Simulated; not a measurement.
# One crystal, many levels of theory: ZrTiO4 (P2_12_12), part 2 of 2

Wanted: a ladder of band gaps for ZrTiO4 (P2_12_12), from density functionals to G0W0.

Density functionals, hybrids and G0W0, plane waves, PAW. Known limits of the many-body steps: finite bands, screening cutoff and k mesh; no spin-orbit coupling in G0W0.

So far. Step 5 (HSE06 on the 4×4×4 mesh): Over mesh and listed points the gap is 4.314 eV, direct, at k = Γ. HSE06 against LDA: 4.314 − 2.674 = +1.640 eV. The runs also differ in mesh (6×4×4 and 4×4×4), so how much of this comes from the functional alone is not known. Step 6 (PBE0 on the 4×4×4 mesh): Over mesh and listed points the gap is 5.068 eV, direct, at k = Γ. PBE0 against HSE06: 5.068 − 4.314 = +0.754 eV, with the same mesh, files and cutoff, and both edges at the same k points.

In doubt: masses and optical values from hybrid runs of this build are listed as unsure (steps 8, 9), which bears on the screening that GW takes from such a start.

## (7) G0W0@LDA, 4×4×4 mesh, 750 empty bands, screening to 180 eV, PAW set soft_1 files

G0W0 replaces the xc potential by a self-energy built once from the orbitals of the start. Levels are corrected in the window of bands that the input names, at points of the mesh.

This step: G0W0 on LDA, plane waves, PAW; PAW set soft_1.

The input, input.yaml:

```yaml
crystal:
  lattice:
    - [4.74274337, 0.0, 0.0]
    - [0.0, 5.10380047, 0.0]
    - [0.0, 0.0, 5.65073233]
  atoms:
    - { symbol: Zr, position: [0.0, 0.5, 0.42203222] }
    - { symbol: Zr, position: [0.5, 0.0, 0.57796778] }
    - { symbol: Ti, position: [0.0, 0.0, 0.07107427] }
    - { symbol: Ti, position: [0.5, 0.5, 0.92892573] }
    - { symbol: O, position: [0.73671485, 0.17688986, 0.87517424] }
    - { symbol: O, position: [0.76328515, 0.67688986, 0.12482576] }
    - { symbol: O, position: [0.23671485, 0.32311014, 0.12482576] }
    - { symbol: O, position: [0.26328515, 0.82311014, 0.87517424] }
    - { symbol: O, position: [0.28320287, 0.33981253, 0.64871139] }
    - { symbol: O, position: [0.21679713, 0.83981253, 0.35128861] }
    - { symbol: O, position: [0.78320287, 0.16018747, 0.35128861] }
    - { symbol: O, position: [0.71679713, 0.66018747, 0.64871139] }
kpoints:
  mp_grid: { grid: [4, 4, 4] }
hamiltonian:
  xc: lda
  pseudopotentials: { kind: paw, paw: { folder: soft_1 }, xc_functional: pbe }
scf:
  occupations: { method: fixed }
gw:
  n_empty_bands: 750
  ecut_chi: 180.0
  qp_bands: [v4, c4]
  qp_kpoints: band_edges
  screening: { model: contour_deformation }
```

The run is started by

```bash
$ dft run input.yaml --threads 3 --pin off --max-ram 92160MiB --backend cuda --events-out ev --progress --plain --runs-dir out --devices 1 --max-vram 13GiB
```

Numbers of over 12 decimals in the logs are rounded to 6 here.

The program printed:

```text
GPUs: using 1 of 1 available (devices: 1).
[...]
GPU FFT provider: cuFFT
GPU libraries: cuBLAS 13.8.2, cuFFT 12.4.0, cuSOLVER 12.3.4
Crystal: 12 atoms, lattice volume = 136.782 Å³
Basis set: ecut = 420 eV, 2673 PW (Γ)
Bands: 60, of which v1, the nominal top of the filled ones, is band 48 counted from 1 (47 counted from 0)
Symmetry: 4 space group operations
[...]
k-points: 27 of 64 (time reversal used)
[...]
0    52     12.1844   -14.4622    -7.4103   -23.2302  0.6946    13.6004    13.5421  root
[...]
26    49     11.7871   -13.7504    -7.4004   -22.5321  0.7062    13.2220    13.1684  root
    26    50     11.7871   -13.7504    -7.4004   -22.5321  0.7062    13.2220    13.1684  root
    26    51     11.8280   -13.7145    -7.1360   -22.2189  0.7124    13.2448    13.1964  root
    26    52     11.8280   -13.7145    -7.1360   -22.2189  0.7124    13.2448    13.1964  root
[key lines of the parts left out:]
SCF converged after 10 iterations
Free energy (F): -17516.904554 eV
Fermi energy:    8.625369 eV
```

Elapsed: 2.8 min, on 1 × NVIDIA H100 80GB HBM3 (shared by 6 runs) with 3 threads of AMD EPYC 7R13 (Zen 3), shared host; peak memory 4.5 GiB.

This step gave:

- bands summed: 798
- RPA ε∞ on this mesh (eigenvalues): 5.678, 6.317, 6.453
- plane waves in the screening matrix: 761
- G0W0 gap over the corrected points: 4.426 eV
- k of the valence top: 0, 0, 0
- k of the conduction bottom: 0, 0, 0
- starting gap on the mesh: 2.674 eV
- Z at the valence top: 0.7169
- Z at the conduction bottom: 0.7155
- least direct G0W0 gap over the corrected points: 4.426 eV

Over all 27 irreducible mesh points the G0W0 gap is 4.426 eV, direct, at k = Γ. The LDA gap of this run on the mesh is 2.674 eV. The two states that bound the G0W0 gap lie that far apart at the start, so the correction of the gap is 4.426 − 2.674 = +1.752 eV.

## (8) G0W0@HSE06, 4×4×4 mesh, 348 empty bands, screening to 108 eV, PAW set soft_1 files

This step: G0W0 on HSE06, plane waves, PAW; PAW set soft_1.

Edit input.yaml of step 7 so:

```diff
@@ -21,4 +21,4 @@
 hamiltonian:
-  xc: lda
-  pseudopotentials: { kind: paw, paw: { folder: soft_1 }, xc_functional: pbe }
+  xc: hse06
+  pseudopotentials: { kind: paw, paw: { folder: soft_1 } }
 scf:
@@ -26,4 +26,4 @@
 gw:
-  n_empty_bands: 750
-  ecut_chi: 180.0
+  n_empty_bands: 348
+  ecut_chi: 108
   qp_bands: [v4, c4]
```

The program printed:

```text
GPUs: using 1 of 1 available (devices: 1).
[...]
GPU FFT provider: cuFFT
GPU libraries: cuBLAS 13.8.2, cuFFT 12.4.0, cuSOLVER 12.3.4
Crystal: 12 atoms, lattice volume = 136.782 Å³
Basis set: ecut = 420 eV, 2673 PW (Γ)
Bands: 60, of which v1, the nominal top of the filled ones, is band 48 counted from 1 (47 counted from 0)
Symmetry: 4 space group operations
[...]
k-points: 27 of 64 (time reversal used)
[...]
0    51     12.6560   -13.0497    -6.1183   -19.9635  0.7666    13.4600    13.4515  root
     0    52     13.2312   -13.8919    -6.4652   -21.1765  0.7485    14.0613    14.0507  root
[...]
26    49     12.8256   -13.1618    -6.4346   -20.3834  0.7572    13.6218    13.6127  root
    26    50     12.8256   -13.1618    -6.4346   -20.3834  0.7572    13.6218    13.6127  root
    26    51     12.8523   -13.0772    -6.2816   -20.1425  0.7606    13.6447    13.6360  root
    26    52     12.8523   -13.0772    -6.2816   -20.1425  0.7606    13.6447    13.6360  root
[key lines of the parts left out:]
Free energy (F): -17927.659948 eV
Fermi energy:    7.997174 eV
```

Elapsed: 4.9 min, on 1 × NVIDIA H100 80GB HBM3 (shared by 6 runs) with 3 threads; peak memory 3.1 GiB.

Numbers from this step:

```
bands summed                                    : 396
RPA ε∞ on this mesh (eigenvalues)               : 4.213, 4.591, 4.604
plane waves in the screening matrix             : 353
G0W0 gap over the corrected points              : 4.715 eV
k of the valence top                            : 0, 0, 0
k of the conduction bottom                      : 0, 0, 0
starting gap on the mesh                        : 4.315 eV
Z at the valence top                            : 0.7672
Z at the conduction bottom                      : 0.7617
least direct G0W0 gap over the corrected points : 4.715 eV
```

Over 26 of 27 irreducible mesh points the G0W0 gap is 4.715 eV, direct, at k = Γ. The HSE06 gap of this run on the mesh is 4.315 eV. The two states that bound the G0W0 gap lie that far apart at the start, so the correction of the gap is 4.715 − 4.315 = +0.400 eV. G0W0@HSE06 against G0W0@LDA with 396 bands (a further run, in the table below): 4.715 − 4.408 = +0.307 eV, with the same mesh, files and cutoffs, and both edges at the same k points.

## (9) G0W0@PBE0, 4×4×4 mesh, 348 empty bands, screening to 108 eV, PAW set soft_1 files

This step: G0W0 on PBE0, plane waves, PAW; PAW set soft_1.

Edit input.yaml of step 8 so:

```diff
@@ -21,3 +21,3 @@
 hamiltonian:
-  xc: hse06
+  xc: pbe0
   pseudopotentials: { kind: paw, paw: { folder: soft_1 } }
```

The program printed:

```text
GPUs: using 1 of 1 available (devices: 1).
[...]
GPU FFT provider: cuFFT
GPU libraries: cuBLAS 13.8.2, cuFFT 12.4.0, cuSOLVER 12.3.4
Crystal: 12 atoms, lattice volume = 136.782 Å³
Basis set: ecut = 420 eV, 2673 PW (Γ)
Bands: 60, of which v1, the nominal top of the filled ones, is band 48 counted from 1 (47 counted from 0)
Symmetry: 4 space group operations
[...]
k-points: 27 of 64 (time reversal used)
[...]
0    51     13.0246   -13.0291    -5.9519   -19.5596  0.7803    13.6070    13.6033  root
     0    52     13.6103   -13.8813    -6.2757   -20.7698  0.7639    14.2279    14.2231  root
[...]
26    49     13.2016   -13.1467    -6.2506   -19.9721  0.7719    13.7805    13.7764  root
    26    50     13.2016   -13.1467    -6.2506   -19.9721  0.7719    13.7805    13.7764  root
    26    51     13.2245   -13.0569    -6.1060   -19.7329  0.7749    13.7984    13.7946  root
    26    52     13.2245   -13.0569    -6.1060   -19.7329  0.7749    13.7984    13.7946  root
[key lines of the parts left out:]
Free energy (F): -17928.298798 eV
Fermi energy:    7.610474 eV
```

The job ended after 6.9 min (1 × NVIDIA H100 80GB HBM3 (shared by 6 runs) with 3 threads; peak memory 3.1 GiB).

Numbers from this step:

* bands summed: 396
* RPA ε∞ on this mesh (eigenvalues): 3.958, 4.292, 4.293
* plane waves in the screening matrix: 353
* G0W0 gap over the corrected points: 5.000 eV
* k of the valence top: 0, 0, 0
* k of the conduction bottom: 0, 0, 0
* starting gap on the mesh: 5.068 eV
* Z at the valence top: 0.7807
* Z at the conduction bottom: 0.7756
* least direct G0W0 gap over the corrected points: 5.000 eV

Over 26 of 27 irreducible mesh points the G0W0 gap is 5.000 eV, direct, at k = Γ. The PBE0 gap of this run on the mesh is 5.068 eV. The two states that bound the G0W0 gap lie that far apart at the start, so the correction of the gap is 5.000 − 5.068 = −0.068 eV. G0W0@PBE0 against G0W0@HSE06 with 396 bands: 5.000 − 4.715 = +0.285 eV, with the same mesh, files and cutoffs, and both edges at the same k points.

## (10) The ladder

Each gap is the least one over the points named; times are wall times on shared hosts, not benchmarks. A G0W0 time includes the run's own self-consistent start. Runs with listed points see these and the mesh alone, so an edge that moves elsewhere is missed. Rows marked * are further runs, not shown as steps, whose inputs differ from the G0W0 step on the same start in the columns given; solver thresholds can differ too. Rows marked ? have an edge level that the program doubts.

| level | mesh | files, cutoff | bands summed, screening | points | gap (eV) | valence top | conduction bottom | least direct gap (eV) | time |
| --- | --- | --- | --- | --- | --- | --- | --- | --- | --- |
| LDA | 6×4×4 | soft_1 PAW, 420 eV | - | mesh and path | 2.674 | Γ | Γ | 2.674 | 15 s |
| LDA+SOC | 6×4×4 | soft_1 PAW, 420 eV | - | mesh and listed points | 2.674 | Γ | Γ | 2.674 | 9 s |
| r2SCAN | 6×4×4 | soft_1 PAW, 500 eV | - | mesh and listed points | 3.121 | Γ | Γ | 3.121 | 10 s |
| HSE06 | 4×4×4 | soft_1 PAW, 420 eV | - | mesh and listed points | 4.314 | Γ | Γ | 4.314 | 53 s |
| PBE0 | 4×4×4 | soft_1 PAW, 420 eV | - | mesh and listed points | 5.068 | Γ | Γ | 5.068 | 2 min |
| G0W0@LDA*? | 4×4×4 | soft_1 PAW, 420 eV | 171, 54 eV | all 27 irreducible mesh points | 4.614 | Γ | Γ | 4.614 | 30 s |
| G0W0@LDA* | 4×4×4 | soft_1 PAW, 420 eV | 396, 108 eV | all 27 irreducible mesh points | 4.408 | Γ | Γ | 4.408 | 52 s |
| G0W0@LDA | 4×4×4 | soft_1 PAW, 420 eV | 798, 180 eV | all 27 irreducible mesh points | 4.426 | Γ | Γ | 4.426 | 2.8 min |
| G0W0@LDA* | 2×2×2 | soft_1 PAW, 420 eV | 396, 108 eV | all 8 irreducible mesh points | 4.410 | Γ | Γ | 4.410 | 15 s |
| G0W0@HSE06 | 4×4×4 | soft_1 PAW, 420 eV | 396, 108 eV | 26 of 27 irreducible mesh points | 4.715 | Γ | Γ | 4.715 | 4.9 min |
| G0W0@PBE0 | 4×4×4 | soft_1 PAW, 420 eV | 396, 108 eV | 26 of 27 irreducible mesh points | 5.000 | Γ | Γ | 5.000 | 6.9 min |

## (11) Outcome

- LDA, over mesh and path: 2.674 eV
- LDA+SOC, over mesh and listed points: 2.674 eV
- r2SCAN, over mesh and listed points: 3.121 eV
- HSE06, over mesh and listed points: 4.314 eV
- PBE0, over mesh and listed points: 5.068 eV
- G0W0@LDA (798 bands, 4×4×4), over all 27 irreducible mesh points: 4.426 eV
- G0W0@HSE06, over 26 of 27 irreducible mesh points: 4.715 eV
- G0W0@PBE0, over 26 of 27 irreducible mesh points: 5.000 eV
- known limits: finite bands, screening cutoff and k mesh; no spin-orbit coupling in G0W0

**Reading.** The rows run from 2.674 eV (LDA+SOC) to 5.068 eV (PBE0). They differ in mesh, plane-wave cutoff, bands and screening cutoff of G0W0 and the points over which the gap was sought as well as in level, so only pairs that share these are like for like. LDA+SOC against LDA: 2.674 − 2.674 = +0.000 eV, with the same mesh, set of files (read in its fully relativistic form for the spin-orbit run) and cutoff, and both edges at the same k points. The spin-orbit run sees mesh and listed points alone, so its gap is an upper bound: the coupling can move an edge off these points, the more so as this crystal has no centre of inversion, and the change over the zone, its sign included where it is small, is not known. PBE0 against HSE06: 5.068 − 4.314 = +0.754 eV, with the same mesh, files and cutoff, and both edges at the same k points. G0W0@HSE06 against G0W0@LDA with 396 bands: 4.715 − 4.408 = +0.307 eV, with the same mesh, files and cutoffs, and both edges at the same k points. G0W0@PBE0 against G0W0@HSE06 with 396 bands: 5.000 − 4.715 = +0.285 eV, with the same mesh, files and cutoffs, and both edges at the same k points. G0W0@LDA (798 bands, 4×4×4) moves the gap of its own start on the mesh by 4.426 − 2.674 = +1.752 eV, between the same two levels. Both edges that LDA shows over mesh and path lie at k points where levels were corrected. Levels at other points were not corrected, so a lower G0W0 gap elsewhere in the zone is not ruled out. G0W0@HSE06 moves the gap of its own start on the mesh by 4.715 − 4.315 = +0.400 eV, between the same two levels. Both edges that HSE06 shows over mesh and listed points lie at k points where levels were corrected. Levels at other points were not corrected, so a lower G0W0 gap elsewhere in the zone is not ruled out. G0W0@PBE0 moves the gap of its own start on the mesh by 5.000 − 5.068 = −0.068 eV, between the same two levels. Both edges that PBE0 shows over mesh and listed points lie at k points where levels were corrected. Levels at other points were not corrected, so a lower G0W0 gap elsewhere in the zone is not ruled out. What spin-orbit coupling does to the G0W0 levels was not computed, so no sum with the G0W0 gap is formed. For G0W0@LDA: from 171 bands and 54 eV to 798 bands and 180 eV the gap moves by 4.426 − 4.614 = −0.188 eV (rung by rung 4.614, 4.408, 4.426 eV); bands and screening cutoff rise together, so their parts are not told apart. An edge row is in doubt in the run with 171 bands, so no limit is drawn and it is not known. The other G0W0 rows are shown at one basis each (396 bands), so their distance from the limit is not known here. With the 2×2×2 mesh in place of the 4×4×4 mesh and all else as in the G0W0@LDA row with 396 bands, the gap differs by 4.410 − 4.408 = +0.002 eV, and that of the start by 2.662 − 2.674 = −0.012 eV. The G0W0 runs are scalar-relativistic. G0W0@LDA runs of this series with other atomic data on the same mesh, not shown as steps, give 4.414 eV (hard PAW, 930 eV, 396 bands, screening to 108 eV; the table's row with the same empty bands and screening cutoff has 4.408 eV); where bands and cutoffs differ too, the part of the files is not isolated.

[Paths, hosts, dates, memory and timing lines, banners, echoed tables and standing remarks are left out of the program output.]

[Logs are printed without paths, hosts, clocks, repeated set-up lines and the standing remarks that a program may print on its own settings, such as how far it seeks lower states.]

[Runs of the session that timed out or met a known fault of the program may be left out.]

[Cells called generated may have been cut or substituted from an entry of the Crystallography Open Database or the Materials Project.]

[Hosts, paths, dates, database ids (printed as entryN), source tags and the programs' standing remarks are cut or masked in the printed files.]

[Where an RPA ε∞ is given, it is that of the G0W0 mesh and is not shown converged in it. Names of k-points follow the symmetry that the program found, which can be lower than the space group named. Band edges on a path are those of the sampled points; other points can move an edge, and change direct to indirect where valleys lie close.]

[Hybrid gaps are those of their k-mesh and are not shown converged in it.]
